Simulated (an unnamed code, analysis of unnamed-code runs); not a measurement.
# BN (F-43m): the host for defect calculations, part 2 of 2

Before any defect goes in: BN (F-43m) at rest, and how it screens a charge.

unnamed code; plane-wave PAW DFT, LDA; relaxation of the host's cell and atoms (the session's first sound run).

So far, mean electronic dielectric tensor: step 3 (dielectric tensors of the host) 4.61.

## (4) Primitive cell on a dense mesh

A dense mesh gives the host's converged energy, against which the supercell's sampling is tested.

This step: plane-wave PAW DFT, LDA; single point of the host's primitive cell on a dense mesh (unnamed code).

The input, dense/input.yaml:

```yaml
crystal:
  lattice:
    - [0.0, 1.7902807329, 1.7902807329]
    - [1.7902807329, 0.0, 1.7902807329]
    - [1.7902807329, 1.7902807329, 0.0]
  atoms:
    - { symbol: B, position: [0.0, 0.0, 0.0] }
    - { symbol: "N", position: [0.25, 0.25, 0.25] }
basis:
  ecutwfc: 420
  xc_grid: 2
hamiltonian:
  xc: lda
kpoints:
  mp_grid: { grid: [13, 13, 13] }
scf:
  occupations: { method: fermi_dirac, width: 0.01 }
  max_iter: 80
```

Started as:

```console
> dft run input.yaml --threads 4 --pin off --max-ram 8478MiB --backend cpu --events-out ev --progress --plain --runs-dir out
```

Numbers of over 12 decimals in the logs are rounded to 6 here.

Log:

```text
[...]
Crystal: 2 atoms, lattice volume = 11.476 Å³
Basis set: ecut = 420 eV, 229 PW (Γ), exchange–correlation on 36×36×36 points (8 copies of the dense FFT grid, shifted against one another)
Bands: 8, of which v1, the nominal top of the filled ones, is band 4 counted from 1 (3 counted from 0)
Symmetry: 24 space group operations
[...]
k-points: 84 of 2197 (time reversal used)
[...]
SCF iter   1: F=—  HF=-526.470232 eV  |F-HF|=—  |Δ(HF+E_count)|=         —  Δρ=7.93e-3  dr2=5.30e-3  ethr=1.77e-3  ⟨swp⟩=4.8  Hψ=4327  notcnv=0
[...]
SCF iter   6: F=-526.468592 eV  HF=-526.468592 eV  |F-HF|=1.36e-12  |Δ(HF+E_count)|=   4.09e-9  Δρ=1.51e-6  dr2=5.56e-11  ethr=3.59e-10  ⟨swp⟩=1.0  Hψ=1976  notcnv=0
SCF 1 converged in 6 iterations: F = -526.468592 eV  dr2 = 5.56e-11
[...]
SCF converged after 6 iterations
Free energy (F): -526.468592 eV
[...]
Internal energy: -526.468592 eV  (E = F + TS)
E sigma→0 (E₀):  -526.468592 eV
Fermi energy:    13.623517 eV
[...]
```

Elapsed: 0.46 s, on 4 threads of Arm Neoverse V2, shared host; peak memory 0.23 GiB; 0.89 s of CPU time.

## (5) Self-consistent run

This step: plane-wave PAW DFT, LDA; single point of the defect-free supercell, a test of its k-points (unnamed code).

System of this step: BN (F-43m). The cell holds 64 atoms: 32 B and 32 N. Its edges and angles: a = 7.161 Å, b = 7.161 Å, c = 7.161 Å, α = 90.0°, β = 90.0°, γ = 90.0°.

The input, pristine.sampling/input.yaml:

```yaml
crystal:
  lattice:
    - [7.1611229316, 0.0, 0.0]
    - [0.0, 0.0, -7.1611229316]
    - [0.0, 7.1611229316, 0.0]
  atoms:
    - { symbol: B, position: [0.0, 0.0, 0.0] }
    - { symbol: B, position: [0.0, 0.25, 0.25] }
    - { symbol: B, position: [0.25, 0.0, 0.25] }
    - { symbol: B, position: [0.25, 0.25, 0.0] }
    - { symbol: "N", position: [0.125, 0.125, 0.375] }
    - { symbol: "N", position: [0.125, 0.375, 0.125] }
    - { symbol: "N", position: [0.375, 0.125, 0.125] }
    - { symbol: "N", position: [0.375, 0.375, 0.375] }
    - { symbol: B, position: [0.0, 0.0, 0.5] }
    - { symbol: B, position: [0.0, 0.25, 0.75] }
    - { symbol: B, position: [0.25, 0.0, 0.75] }
    - { symbol: B, position: [0.25, 0.25, 0.5] }
    - { symbol: "N", position: [0.125, 0.125, 0.875] }
    - { symbol: "N", position: [0.125, 0.375, 0.625] }
    - { symbol: "N", position: [0.375, 0.125, 0.625] }
    - { symbol: "N", position: [0.375, 0.375, 0.875] }
    - { symbol: B, position: [0.0, 0.5, 0.0] }
    - { symbol: B, position: [0.0, 0.75, 0.25] }
    - { symbol: B, position: [0.25, 0.5, 0.25] }
    - { symbol: B, position: [0.25, 0.75, 0.0] }
    - { symbol: "N", position: [0.125, 0.625, 0.375] }
    - { symbol: "N", position: [0.125, 0.875, 0.125] }
    - { symbol: "N", position: [0.375, 0.625, 0.125] }
    - { symbol: "N", position: [0.375, 0.875, 0.375] }
    - { symbol: B, position: [0.0, 0.5, 0.5] }
    - { symbol: B, position: [0.0, 0.75, 0.75] }
    - { symbol: B, position: [0.25, 0.5, 0.75] }
    - { symbol: B, position: [0.25, 0.75, 0.5] }
    - { symbol: "N", position: [0.125, 0.625, 0.875] }
    - { symbol: "N", position: [0.125, 0.875, 0.625] }
    - { symbol: "N", position: [0.375, 0.625, 0.625] }
    - { symbol: "N", position: [0.375, 0.875, 0.875] }
    - { symbol: B, position: [0.5, 0.0, 0.0] }
    - { symbol: B, position: [0.5, 0.25, 0.25] }
    - { symbol: B, position: [0.75, 0.0, 0.25] }
    - { symbol: B, position: [0.75, 0.25, 0.0] }
    - { symbol: "N", position: [0.625, 0.125, 0.375] }
    - { symbol: "N", position: [0.625, 0.375, 0.125] }
    - { symbol: "N", position: [0.875, 0.125, 0.125] }
    - { symbol: "N", position: [0.875, 0.375, 0.375] }
    - { symbol: B, position: [0.5, 0.0, 0.5] }
    - { symbol: B, position: [0.5, 0.25, 0.75] }
    - { symbol: B, position: [0.75, 0.0, 0.75] }
    - { symbol: B, position: [0.75, 0.25, 0.5] }
    - { symbol: "N", position: [0.625, 0.125, 0.875] }
    - { symbol: "N", position: [0.625, 0.375, 0.625] }
    - { symbol: "N", position: [0.875, 0.125, 0.625] }
    - { symbol: "N", position: [0.875, 0.375, 0.875] }
    - { symbol: B, position: [0.5, 0.5, 0.0] }
    - { symbol: B, position: [0.5, 0.75, 0.25] }
    - { symbol: B, position: [0.75, 0.5, 0.25] }
    - { symbol: B, position: [0.75, 0.75, 0.0] }
    - { symbol: "N", position: [0.625, 0.625, 0.375] }
    - { symbol: "N", position: [0.625, 0.875, 0.125] }
    - { symbol: "N", position: [0.875, 0.625, 0.125] }
    - { symbol: "N", position: [0.875, 0.875, 0.375] }
    - { symbol: B, position: [0.5, 0.5, 0.5] }
    - { symbol: B, position: [0.5, 0.75, 0.75] }
    - { symbol: B, position: [0.75, 0.5, 0.75] }
    - { symbol: B, position: [0.75, 0.75, 0.5] }
    - { symbol: "N", position: [0.625, 0.625, 0.875] }
    - { symbol: "N", position: [0.625, 0.875, 0.625] }
    - { symbol: "N", position: [0.875, 0.625, 0.625] }
    - { symbol: "N", position: [0.875, 0.875, 0.875] }
basis:
  ecutwfc: 420
  xc_grid: 2
hamiltonian:
  xc: lda
kpoints:
  mp_grid: { grid: [1, 1, 1] }
scf:
  occupations: { method: fermi_dirac, width: 0.01 }
  max_iter: 80
```

Log:

```text
[...]
Crystal: 64 atoms, lattice volume = 367.234 Å³
Basis set: ecut = 420 eV, 7123 PW (Γ), exchange–correlation on 96×96×96 points (8 copies of the dense FFT grid, shifted against one another)
Bands: 192, of which v1, the nominal top of the filled ones, is band 128 counted from 1 (127 counted from 0)
Symmetry: 768 space group operations
[...]
k-points: 1
[...]
SCF iter   1: F=—  HF=-16844.281387 eV  |F-HF|=—  |Δ(HF+E_count)|=         —  Δρ=5.02e-3  dr2=4.57e-2  ethr=1.77e-3  ⟨swp⟩=5.0  Hψ=731  notcnv=0  defer=49
[...]
SCF iter   3: F=—  HF=-16844.267668 eV  |F-HF|=—  |Δ(HF+E_count)|=   2.03e-3  Δρ=5.74e-4  dr2=6.18e-4  ethr=2.78e-6  ⟨swp⟩=1.0  Hψ=137  notcnv=0  defer=11
automatic band count: iteration 3 solves 148 bands in place of 192: the levels show a gap, and the empty bands left out lie too high to hold charge; the band table lists the bands solved (type scf.n_extra_bands for more)
SCF iter   4: F=—  HF=-16844.267520 eV  |F-HF|=—  |Δ(HF+E_count)|=   1.48e-4  Δρ=7.42e-5  dr2=1.60e-5  ethr=2.41e-7  ⟨swp⟩=3.0  Hψ=310  notcnv=0  defer=11
[...]
SCF iter   6: F=-16844.267499 eV  HF=-16844.267499 eV  |F-HF|=7.56e-9  |Δ(HF+E_count)|=   2.51e-8  Δρ=2.35e-6  dr2=1.04e-8  ethr=1.02e-10  ⟨swp⟩=1.0  Hψ=417  notcnv=0
SCF 1 converged in 6 iterations: F = -16844.267499 eV  dr2 = 1.04e-8
[...]
SCF converged after 6 iterations
Free energy (F): -16844.267499 eV
[...]
Internal energy: -16844.267499 eV  (E = F + TS)
E sigma→0 (E₀):  -16844.267499 eV
Fermi energy:    13.612689 eV
[...]
```

Run time: 1.4 s. Hardware: 4 threads; peak memory 0.43 GiB; 4.3 s of CPU time.

This step gave:

- energy over dense mesh: 0.04262 eV/atom

## (6) Outcome

```yaml
primitive_cell_vectors_lengths: 2.532, 2.532, 2.532 Å
electronic_dielectric_constant: 4.61
static_dielectric_constant: 6.79
gap_on_the_k_mesh_of_the_response_run_pbesol: 4.43 eV
energy_an_atom_at_the_zone_centre_alone_less_that_on_the_dense_mesh: 0.043 eV
```

**Reading.** Step 2: The cell shrank by 2.1 % in volume. The k-mesh can miss the band edges, so this gap is an upper bound at this level. All at zero temperature.

[Logs are printed without paths, hosts, clocks, repeated set-up lines and the standing remarks that a program may print on its own settings, such as how far it seeks lower states.]

[Hosts, paths, dates, database ids (printed as entryN), source tags and the programs' standing remarks are cut or masked in the printed files.]

[Runs of the host that timed out are not shown.]

[For some hosts the program warned that the k-mesh of the response run may be too coarse for force constants and the static dielectric constant; such warnings are not always shown.]
